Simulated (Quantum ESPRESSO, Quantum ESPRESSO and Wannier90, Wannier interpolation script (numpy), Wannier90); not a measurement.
# VN: intrinsic spin Hall effect

Aim: the intrinsic spin Hall conductivity of VN and its change with filling.

Calculated with Quantum ESPRESSO and Wannier90; PBE, plane waves, spinors with spin–orbit coupling; Wannier interpolation.

### Step 1. Set-up

It takes space group Fm-3m (No. 225, cubic). Conventional cell: a = 4.128 Å, b = 4.128 Å, c = 4.128 Å, α = 90.00°, β = 90.00°, γ = 90.00°. Nearest to V lie 6 N at 2.06 Å. N has 6 V at 2.06 Å nearest. Farther neighbours and most contacts between anions are not listed.

The cell is taken from the Crystallography Open Database. 

### Step 2. SCF on spinors

A spin Hall current needs spin–orbit coupling here, so the states are spinors from the start. The run fixes the density and the energy scale for the windows of the Wannier step.

scf.in

```
&control
  calculation = 'scf', prefix = 'w', outdir = './tmp', pseudo_dir = './pseudo'
/
&system
  ibrav = 0, nat = 2, ntyp = 2
  ecutwfc = 71
  occupations = 'smearing', smearing = 'fd', degauss = 0.003675
  nbnd = 31
  noncolin = .true., lspinorb = .true.
/
&electrons
  conv_thr = 1e-09, mixing_beta = 0.4, mixing_mode = 'plain', electron_maxstep = 100
/
CELL_PARAMETERS angstrom
 0.00000000 2.06400000 2.06400000
 2.06400000 0.00000000 2.06400000
 2.06400000 2.06400000 0.00000000
ATOMIC_SPECIES
 V 1.0 V.upf
 N 1.0 N.upf
ATOMIC_POSITIONS crystal
 V 0.00000000 0.00000000 0.00000000
 N 0.50000000 0.50000000 0.50000000
K_POINTS automatic
 9 9 9 0 0 0
```

On the command line:

```bash
$ OMP_NUM_THREADS=1 mpirun -n 4 pw.x -nk 4 -in scf.in > scf.out
```

Log:

```text
[excerpt: banner, timings and solver notes left out]
Program PWSCF v.7.5 starts
     bravais-lattice index     =            0
     lattice parameter (alat)  =       5.5160  a.u.
     unit-cell volume          =     118.6740 (a.u.)^3
     number of atoms/cell      =            2
     number of atomic types    =            2
     number of electrons       =        18.00
     number of Kohn-Sham states=           31
     kinetic-energy cutoff     =      71.0000  Ry
     charge density cutoff     =     284.0000  Ry
     scf convergence threshold =      1.0E-09
     mixing beta               =       0.4000
     number of iterations used =            8  plain     mixing
     Exchange-correlation= PBE
                           (   1   4   3   4   0   0   0)
     Non magnetic calculation with spin-orbit
     celldm(1)=   5.515991  celldm(2)=   0.000000  celldm(3)=   0.000000
     celldm(4)=   0.000000  celldm(5)=   0.000000  celldm(6)=   0.000000
     crystal axes: (cart. coord. in units of alat)
               a(1) = (   0.000000   0.707107   0.707107 )
               a(2) = (   0.707107   0.000000   0.707107 )
               a(3) = (   0.707107   0.707107   0.000000 )
     reciprocal axes: (cart. coord. in units 2 pi/alat)
               b(1) = ( -0.707107  0.707107  0.707107 )
               b(2) = (  0.707107 -0.707107  0.707107 )
               b(3) = (  0.707107  0.707107 -0.707107 )
     PseudoPot. # 1 for V  read from file:
     ./pseudo/V.upf
     Pseudo is Norm-conserving + core correction, Zval = 13.0
     Generated using ONCVPSP code by D. R. Hamann
     PseudoPot. # 2 for N  read from file:
     ./pseudo/N.upf
     Pseudo is Norm-conserving + core correction, Zval =  5.0
     Generated using ONCVPSP code by D. R. Hamann
     atomic species   valence    mass     pseudopotential
     V                13.00     1.00000     V ( 1.00)
     N                 5.00     1.00000     N ( 1.00)
     48 Sym. Ops., with inversion, found
   Cartesian axes
     site n.     atom                  positions (alat units)
         1        V      tau(   1) = (   0.0000000   0.0000000   0.0000000  )
         2        N      tau(   2) = (   0.7071068   0.7071068   0.7071068  )
     number of k points=    35  Fermi-Dirac smearing, width (Ry)=  0.0037
                       cart. coord. in units 2pi/alat
        k(    1) = (   0.0000000   0.0000000   0.0000000), wk =   0.0013717
        k(    2) = (   0.0785674   0.0785674  -0.0785674), wk =   0.0109739
[... cut ...]
    18.3827  18.3827  18.8599  18.8599  19.7216  19.7216  21.1691  21.1691
    22.0546  22.0546  29.0016  29.0016  30.8553  30.8553  31.8800
          k =-0.0000-0.3143 0.4714 (  1194 PWs)   bands (ev):
   -46.8826 -46.8826 -21.3832 -21.3832 -20.6203 -20.6203 -20.4638 -20.4638
     2.8192   2.8192  10.9767  10.9767  12.5973  12.5973  12.7791  12.7791
    18.2546  18.2546  19.1135  19.1135  19.6951  19.6951  20.6224  20.6224
    22.7743  22.7743  28.6255  28.6255  30.5202  30.5202  32.3001
          k =-0.0786-0.5500 0.7071 (  1199 PWs)   bands (ev):
   -46.8714 -46.8714 -21.4065 -21.4065 -20.6345 -20.6345 -20.5029 -20.5029
     2.5095   2.5095  11.7320  11.7320  13.3407  13.3407  13.7057  13.7057
    16.5482  16.5482  19.5090  19.5090  19.7102  19.7102  19.9276  19.9276
    21.3688  21.3688  29.5511  29.5511  30.8229  30.8229  31.7266
          k =-0.0000-0.4714 0.6285 (  1187 PWs)   bands (ev):
   -46.8693 -46.8693 -21.4072 -21.4072 -20.6353 -20.6353 -20.5191 -20.5191
     2.7020   2.7020  11.9837  11.9837  12.3313  12.3313  13.2347  13.2347
    17.4631  17.4631  19.2915  19.2915  19.7183  19.7183  20.6699  20.6699
    21.2805  21.2805  30.4075  30.4075  30.5060  30.5060  31.2055
          k =-0.0786-0.3928 0.7071 (  1198 PWs)   bands (ev):
   -46.8705 -46.8705 -21.4033 -21.4033 -20.6272 -20.6272 -20.5260 -20.5260
     2.7886   2.7886  11.8179  11.8179  12.4297  12.4297  12.7327  12.7327
    18.2531  18.2531  18.8938  18.8938  19.7086  19.7086  20.6522  20.6522
    21.5425  21.5425  30.2255  30.2255  30.7429  30.7429  31.5465
     the Fermi energy is    18.4170 ev
!    total energy              =    -168.49147884 Ry
     estimated scf accuracy    <          2.6E-11 Ry
     smearing contrib. (-TS)   =      -0.00129867 Ry
     internal energy E=F+TS    =    -168.49018017 Ry
     The total energy is F=E-TS. E is the sum of the following terms:
     one-electron contribution =     -36.86959840 Ry
     hartree contribution      =      29.64261296 Ry
     xc contribution           =     -29.08060923 Ry
     ewald contribution        =    -132.18258550 Ry
     convergence has been achieved in  11 iterations
     XML data file, charge density, pseudopotentials, collected wavefunctions
     Called by init_run:
     Called by electrons:
     Called by c_bands:
     Called by *egterg:
     Called by h_psi:
                                        0.00s GPU  (     329 calls)
     General routines
     Parallel routines
=------------------------------------------------------------------------------=
   JOB DONE.
=------------------------------------------------------------------------------=
=------------------------------------------------------------------------------=
   JOB DONE.
=------------------------------------------------------------------------------=
```

Elapsed: 12 s, on 4 MPI ranks of Arm Neoverse V1, shared host; 49 s of CPU time.

Numbers from this step:

| Property | Result |
| --- | --- |
| Fermi energy | 18.42 eV |

The run, held to time reversal, converged; its Fermi energy lies at 18.42 eV on this program's zero.

### Step 3. Reference path

A path that lies mostly off the mesh serves as the test of the interpolation.

bands.in

```
&control
  calculation = 'bands', prefix = 'w', outdir = './tmp', pseudo_dir = './pseudo', verbosity = 'low'
/
&system
  ibrav = 0, nat = 2, ntyp = 2
  ecutwfc = 71
  occupations = 'smearing', smearing = 'fd', degauss = 0.003675
  nbnd = 31
  noncolin = .true., lspinorb = .true.
/
&electrons
  conv_thr = 1e-09, mixing_beta = 0.4, mixing_mode = 'plain', electron_maxstep = 100, diago_full_acc = .true.
/
CELL_PARAMETERS angstrom
 0.00000000 2.06400000 2.06400000
 2.06400000 0.00000000 2.06400000
 2.06400000 2.06400000 0.00000000
ATOMIC_SPECIES
 V 1.0 V.upf
 N 1.0 N.upf
ATOMIC_POSITIONS crystal
 V 0.00000000 0.00000000 0.00000000
 N 0.50000000 0.50000000 0.50000000
K_POINTS crystal_b
6
 0.00000000 0.00000000 0.00000000 10
 0.50000000 0.00000000 0.50000000 10
 0.62500000 0.25000000 0.62500000 10
 0.37500000 0.37500000 0.75000000 10
 0.00000000 0.00000000 0.00000000 10
 0.50000000 0.50000000 0.50000000 10
```

On the command line:

```bash
$ OMP_NUM_THREADS=1 mpirun -n 4 pw.x -nk 4 -in bands.in > bands.out
```

Log:

```text
[excerpt: banner, timings and solver notes left out]
[banner, memory and clock lines left out]
     bravais-lattice index     =            0
     lattice parameter (alat)  =       5.5160  a.u.
     unit-cell volume          =     118.6740 (a.u.)^3
     number of atoms/cell      =            2
     number of atomic types    =            2
     number of electrons       =        18.00
     number of Kohn-Sham states=           31
     kinetic-energy cutoff     =      71.0000  Ry
     charge density cutoff     =     284.0000  Ry
     Exchange-correlation= PBE
[...]
19.0047  19.0047  19.0085  19.0085  19.8140  19.8140  23.3392  23.3392
    23.3448  23.3448  24.8827  24.8827  32.4407  32.4407  33.3834
          k = 0.3536 0.3536 0.3536 (  1194 PWs)   bands (ev):
   -46.8923 -46.8923 -21.4041 -21.4041 -20.6184 -20.6184 -20.3750 -20.3750
     3.2438   3.2438   9.6018   9.6018  12.4021  12.4021  12.4040  12.4040
    19.0625  19.0625  19.0667  19.0667  19.9269  19.9269  23.4409  23.4409
    23.4467  23.4467  24.7145  24.7145  32.5612  32.5612  33.2323
     XML data file, pseudopotentials, collected wavefunctions
                                        0.00s GPU  (     435 calls)
                                        0.00s GPU  (     435 calls)
```

Run time: 10 s. Hardware: 4 MPI ranks.

### Step 4. States on the Wannier mesh

This interface needs every point of a uniform mesh, without symmetry, and many empty states for the outer window.

nscf.in

```
&control
  calculation = 'nscf', prefix = 'w', outdir = './tmp', pseudo_dir = './pseudo', verbosity = 'low'
/
&system
  ibrav = 0, nat = 2, ntyp = 2
  ecutwfc = 71
  occupations = 'smearing', smearing = 'fd', degauss = 0.003675
  nbnd = 40
  noncolin = .true., lspinorb = .true.
  nosym = .true., noinv = .true.
/
&electrons
  conv_thr = 1e-09, mixing_beta = 0.4, mixing_mode = 'plain', electron_maxstep = 100, diago_full_acc = .true.
/
CELL_PARAMETERS angstrom
 0.00000000 2.06400000 2.06400000
 2.06400000 0.00000000 2.06400000
 2.06400000 2.06400000 0.00000000
ATOMIC_SPECIES
 V 1.0 V.upf
 N 1.0 N.upf
ATOMIC_POSITIONS crystal
 V 0.00000000 0.00000000 0.00000000
 N 0.50000000 0.50000000 0.50000000
K_POINTS crystal
216
 0.0000000000 0.0000000000 0.0000000000 0.00462963
 0.0000000000 0.0000000000 0.1666666667 0.00462963
 0.0000000000 0.0000000000 0.3333333333 0.00462963
 ... (the rest of the uniform mesh)
```

On the command line:

```bash
$ OMP_NUM_THREADS=1 mpirun -n 4 pw.x -nk 4 -in nscf.in > nscf.out
```

Log:

```text
[excerpt: banner, timings and solver notes left out]
[banner, memory and clock lines left out]
     bravais-lattice index     =            0
     lattice parameter (alat)  =       5.5160  a.u.
     unit-cell volume          =     118.6740 (a.u.)^3
     number of atoms/cell      =            2
     number of atomic types    =            2
     number of electrons       =        18.00
     number of Kohn-Sham states=           40
     kinetic-energy cutoff     =      71.0000  Ry
     charge density cutoff     =     284.0000  Ry
[...]
Dense  grid:     9577 G-vectors     FFT dimensions: (  30,  30,  30)
     The potential is recalculated from file :
     ./tmp/w.save/charge-density
     Starting wfcs are   28 randomized atomic wfcs +   12 random wfcs
     Band Structure Calculation
     End of band structure calculation
     Number of k-points >= 100: set verbosity='high' to print the bands.
     the Fermi energy is    18.5326 ev
     (compare with:    18.4170 eV, computed in scf)
     XML data file, pseudopotentials, collected wavefunctions
                                        0.00s GPU  (    1642 calls)
                                        0.00s GPU  (    1642 calls)
```

Run time: 54 s. Hardware: 4 MPI ranks.

### Step 5. The interface to Wannier90

Overlaps between neighbouring points give spreads and the position operator; the spin matrices serve the spin current.

pw2wan.in

```
&inputpp
  outdir = './tmp', prefix = 'w', seedname = 'w'
  write_mmn = .true., write_amn = .true., write_spn = .true., spn_formatted = .true.
/
```

On the command line:

```bash
$ OMP_NUM_THREADS=1 mpirun -n 4 pw2wannier90.x -in pw2wan.in > pw2wannier90.out
```

Log:

```text
[excerpt: banner, timings and solver notes left out]
[banner, memory and clock lines left out]
     Reading nscf_save data
     ./tmp/w.save/
     IMPORTANT: XC functional enforced from input :
     Exchange-correlation= PBE
                           (   1   4   3   4   0   0   0)
     Any further DFT definition will be discarded
     Please, verify this is what you really want
     Reading collected, re-writing distributed wavefunctions
      Spin CASE ( non-collinear )
  Wannier mode is: standalone
  -----------------
  *** Reading nnkp
  -----------------
[...]
0.000000    0.000000    0.000000  2  1  1    1.000000
[... cut ...]
  *** Compute  A projections
  Number of local k points =      216
  AMN calculated
  ---------------
  *** Compute  M
  ---------------
  Number of local k points =      216
  MMN calculated
  ------------------
  *** Compute  Spin
  ------------------
  Number of local k points =      216
  SPIN calculated
  *** Orbital terms are not computed
  *** SHC terms are not computed
  ----------------
  *** Write bands
  ----------------
  *** Plot info is not printed
  *** Parity info is not printed
  ------------
  *** Stop pp
  ------------
     Internal routines:
     Internal routines:
```

Elapsed: 22 s, on 4 MPI ranks; 89 s of CPU time.

### Step 6. Wannier90

Wannier90 first disentangles the subspace, then fixes the gauge.

w.win

```
num_wann = 20
num_bands = 32
exclude_bands = 1-8
dis_win_max = 42.61
dis_froz_max = 21.42
dis_num_iter = 200
dis_conv_tol = 1e-7
dis_mix_ratio = 0.8
num_iter = 200
conv_tol = 1e-6
conv_window = 4
num_print_cycles = 50
guiding_centres = true
spinors = true
spn_formatted = true
write_u_matrices = true
begin projections
f=0.000000,0.000000,0.000000:s;d
f=0.500000,0.500000,0.500000:s;p
end projections
begin unit_cell_cart
ang
 0.00000000 2.06400000 2.06400000
 2.06400000 0.00000000 2.06400000
 2.06400000 2.06400000 0.00000000
end unit_cell_cart
begin atoms_frac
V 0.00000000 0.00000000 0.00000000
N 0.50000000 0.50000000 0.50000000
end atoms_frac
mp_grid = 6 6 6
begin kpoints
 0.0000000000 0.0000000000 0.0000000000
 0.0000000000 0.0000000000 0.1666666667
 0.0000000000 0.0000000000 0.3333333333
 ... (the rest of the uniform mesh)
end kpoints
```

On the command line:

```bash
$ OMP_NUM_THREADS=1 mpirun -n 4 wannier90.x w > wannier90.out
```

Log:

```text
[excerpt: banners, tables of k-points and intermediate centres left out]
                                    SYSTEM
                                    ------
                              Lattice Vectors (Ang)
                    a_1     0.000000   2.064000   2.064000
                    a_2     2.064000   0.000000   2.064000
                    a_3     2.064000   2.064000   0.000000
                   Unit Cell Volume:      17.58568  (Ang^3)
                        Reciprocal-Space Vectors (Ang^-1)
                    b_1    -1.522089   1.522089   1.522089
                    b_2     1.522089  -1.522089   1.522089
                    b_3     1.522089   1.522089  -1.522089
 *----------------------------------------------------------------------------*
 |   Site       Fractional Coordinate          Cartesian Coordinate (Ang)     |
 +----------------------------------------------------------------------------+
 | v    1   0.00000   0.00000   0.00000   |    0.00000   0.00000   0.00000    |
 | n    1   0.50000   0.50000   0.50000   |    2.06400   2.06400   2.06400    |
 *----------------------------------------------------------------------------*
                                ------------
                                K-POINT GRID
                                ------------
             Grid size =  6 x  6 x  6      Total points =  216
 *---------------------------------- MAIN ------------------------------------*
 |  Number of Wannier Functions               :                20             |
 |  Number of Objective Wannier Functions     :                20             |
 |  Number of input Bloch states              :                32             |
[... cut ...]
             <<< Disentanglement convergence criteria satisfied >>>
        Final Omega_I    14.58595592 (Ang^2)
 +----------------------------------------------------------------------------+
 Writing checkpoint file w.chk... done
 *------------------------------- WANNIERISE ---------------------------------*
[... further iterations ...]
 +--------------------------------------------------------------------+<-- CONV
 Initial State
      0     0.179E+02     0.0000000000       17.9437583366       0.59  <-- CONV
      1    -0.665E+00     0.2742338703       17.2785779871       0.62  <-- CONV
             <<<     Delta < 1.000E-06  over  4 iterations     >>>
             <<< Wannierisation convergence criteria satisfied >>>
 Final State
  WF centre and spread    1  (  0.000000,  0.000000,  0.000000 )     2.10654827
  WF centre and spread    2  ( -0.000000,  0.000000,  0.000000 )     2.10654827
  WF centre and spread    3  (  0.000000,  0.000000,  0.000000 )     0.55839321
  WF centre and spread    4  ( -0.000000,  0.000000,  0.000000 )     0.55839321
  WF centre and spread    5  (  0.000000, -0.000000,  0.000000 )     0.76377384
  WF centre and spread    6  ( -0.000000, -0.000000,  0.000000 )     0.76377384
  WF centre and spread    7  ( -0.000000,  0.000000,  0.000000 )     0.76377384
  WF centre and spread    8  (  0.000000,  0.000000,  0.000000 )     0.76377384
  WF centre and spread    9  (  0.000000,  0.000000,  0.000000 )     0.55839329
  WF centre and spread   10  ( -0.000000,  0.000000,  0.000000 )     0.55839329
  WF centre and spread   11  (  0.000000,  0.000000,  0.000000 )     0.76377443
  WF centre and spread   12  ( -0.000000,  0.000000,  0.000000 )     0.76377443
  WF centre and spread   13  (  2.064000,  2.064000,  2.064000 )     0.62914521
  WF centre and spread   14  (  2.064000,  2.064000,  2.064000 )     0.62914521
  WF centre and spread   15  (  2.064000,  2.064000,  2.064000 )     0.80102621
  WF centre and spread   16  (  2.064000,  2.064000,  2.064000 )     0.80102621
  WF centre and spread   17  (  2.064000,  2.064000,  2.064000 )     0.80102676
  WF centre and spread   18  (  2.064000,  2.064000,  2.064000 )     0.80102676
  WF centre and spread   19  (  2.064000,  2.064000,  2.064000 )     0.80102676
  WF centre and spread   20  (  2.064000,  2.064000,  2.064000 )     0.80102676
  Sum of centres and spreads ( 16.512000, 16.512000, 16.512000 )    17.09376363
         Spreads (Ang^2)       Omega I      =    14.585955918
        ================       Omega D      =     0.000001214
                               Omega OD     =     2.507806458
    Final Spread (Ang^2)       Omega Total  =    17.093763590
 Writing checkpoint file w.chk... done
 *---------------------------------------------------------------------------*
 |                               PLOTTING                                    |
 *---------------------------------------------------------------------------*
 *===========================================================================*
 *===========================================================================*
 All done: wannier90 exiting
```

Numbers from this step:

```
gauge-invariant spread : 14.59 Å²
diagonal spread        : 1.21e-6 Å²
off-diagonal spread    : 2.508 Å²
total spread           : 17.09 Å²
```

(Continued in part 2 of 3.)

[Logs and program files are shortened in this print: banners, set-up blocks, solver, clock and traceback lines can be left out without a mark of their own.]

[Logs are printed without paths, hosts, clocks, repeated set-up lines and the standing remarks that a program may print on its own settings, such as how far it seeks lower states.]

[Hosts, paths, dates, database ids (printed as entryN), source tags and the programs' standing remarks are cut or masked in the printed files.]

[Where a cell is said to come from a database of computed structures, the database is the Materials Project.]

[Lattice constants of own cells that a recipe calls measured were typed without a cited source.]
